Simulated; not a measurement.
# LiBr (Fm-3m): heat capacity C_V against temperature, fitted and tested on a withheld row

System: LiBr (Fm-3m), 1 Li and 1 Br in the cell. Cell as run: a = 3.897, b = 3.897, c = 3.897 Å, angles 60.0, 60.0, 60.0°, 2 atoms. From the study “Lattice dynamics of LiBr (Fm-3m)”.

Method: DFT PBE, scalar-relativistic, plane waves, PAW. Settings shared by all rows: cutoff 420 eV, 8×8×8 k-mesh, 4×4×4 q-mesh, fixed occupations. Without the field, the optical modes at Γ form one degenerate level at 141 cm⁻¹. With the macroscopic field of the longitudinal modes the top of the zone-centre spectrum lies at 321 cm⁻¹, against 141 cm⁻¹ without it. These are harmonic frequencies at zero temperature: anharmonic shifts, linewidths and thermal expansion are left out.

Harmonic thermodynamic functions per atom, from the density of states. Interpolated from a 4×4×4 q mesh.

Results; the value marked ? is withheld:

```csv
temperature (K),heat capacity C_V (J/mol-atom/K)
0,0.00
50,9.91
100,17.88
200,22.61
300,23.83
400,24.30
500,?
600,24.65
700,24.73
800,24.78
900,24.81
1000,24.84
```

Q: Fit the rows given and predict the heat capacity C_V at temperature = 500 K.

**Law.** At high temperature the harmonic heat capacity approaches 3R as C_V = 3R (1 − Θ²/20T² + b/T⁴), a parabola in 1/T², with Θ the second-moment Debye temperature. Only rows above 0.85 × 3R are used. In symbols, C_V = c0 + c1 w + c2 w², w = 10⁴/T², with heat capacity C_V in J/mol-atom/K.

**Fit.** Least squares on 8 rows gives c0 = 24.9426, c1 = -10.5795 and c2 = 4.9982.

```
temperature (K)         w  computed     fit  computed − fit
            200      0.25     22.61  22.610           0.000
            300   0.11111     23.83  23.829           0.001
            400    0.0625     24.30  24.301          -0.001
            600  0.027778     24.65  24.653          -0.003
            700  0.020408     24.73  24.729           0.001
            800  0.015625     24.78  24.779           0.001
            900  0.012346     24.81  24.813          -0.003
           1000      0.01     24.84  24.837           0.003
```

The intercept, 24.94, stands against 3R = 24.94 J/(mol K). From the linear term, Θ = √(−20 × 10⁴ c1 / c0) = 291 K.

**Prediction.** At temperature = 500 K, w = 0.04, so the law predicts 24.527 J/mol-atom/K. The computed value is 24.53 J/mol-atom/K, within one unit of its last digit of the prediction. The row lies between fitted rows, so this is an interpolation. The miss is of the size of the rounding of the printed values.

The run (DFPT phonons, PBE, LiBr, 2 atoms, k-mesh 8×8×8, cutoff 420 eV, q-mesh 4×4×4) took 33 s on 4 threads of Arm Neoverse V2, shared host.

[Logs are printed without paths, hosts, clocks, repeated set-up lines and the standing remarks that a program may print on its own settings, such as how far it seeks lower states.]

[Hosts, paths, dates, database ids (printed as entryN), source tags and the programs' standing remarks are cut or masked in the printed files.]
